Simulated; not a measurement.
# Calculated records

```cif
data_bipo4
_symmetry_space_group_name_H-M 'P2_1/m'
_symmetry_Int_Tables_number 11
_cell_length_a 4.7090
_cell_length_b 7.0730
_cell_length_c 4.8710
_cell_angle_alpha 90.000
_cell_angle_beta 96.240
_cell_angle_gamma 90.000
_cell_volume 161.28
loop_
_atom_site_label
_atom_site_type_symbol
_atom_site_symmetry_multiplicity
_atom_site_Wyckoff_symbol
_atom_site_fract_x
_atom_site_fract_y
_atom_site_fract_z
_atom_site_occupancy
Bi1 Bi 2 e 0.16492 0.75000 0.13751 1
P1 P 2 e 0.30798 0.25000 0.37421 1
O1 O 2 e 0.23693 0.25000 0.67701 1
O2 O 2 e 0.36518 0.75000 0.60615 1
O3 O 4 f 0.17531 0.42034 0.20960 1
_calc_subject 'Quasiparticle gap of BiPO4 (P2_1/m)'
_calc_method 'G0W0 on HSE06, plane waves, PAW; PAW set soft_1 (and 1 further level or step)'
_calc_program 'unnamed code'
_calc_settings_of_one_run 'cutoff 420 eV, 4×2×4 k-mesh, PAW set soft 1, empty bands 884, screening cutoff 180 eV, screening contour deformation, QP bands (v4, c4)'
_calc_cost '2 runs, 5.9 min in all on 1 × NVIDIA H100 80GB HBM3 (shared by 6 runs) with 3 threads of AMD EPYC 7R13 (Zen 3), shared host (the runs of this entry)'
_calc_notes 'In doubt: masses and optical values from hybrid runs of this build are listed as unsure (in some of the runs), which bears on the screening that GW takes from such a start. Geometry: measured cell, ions relaxed with r2SCAN. Limits: no spin-orbit coupling.'
_calc_hse06_gap_over_mesh_and_listed_points '5.249 eV, from k = (0.000, 0.450, 0.500) to k = (0.000, 0.000, 0.500)'
_calc_g0w0_hse06_gap_over_14_of_20_irreducible_mesh_points '6.181 eV, from k = (0.000, -0.500, -0.500) to k = (0.000, 0.000, -0.500)'
_calc_gw_settings '4×2×4 mesh, 884 empty bands, screening to 180 eV, PAW set soft_1 files'
_calc_known_limits 'finite bands, screening cutoff and k mesh; no spin-orbit coupling in G0W0'
```

[Paths, hosts, dates, memory and timing lines, banners, echoed tables and standing remarks are left out of the program output.]

[Logs are printed without paths, hosts, clocks, repeated set-up lines and the standing remarks that a program may print on its own settings, such as how far it seeks lower states.]

[Runs of the session that timed out or met a known fault of the program may be left out.]

[Cells called generated may have been cut or substituted from an entry of the Crystallography Open Database or the Materials Project.]

[Hosts, paths, dates, database ids (printed as entryN), source tags and the programs' standing remarks are cut or masked in the printed files.]
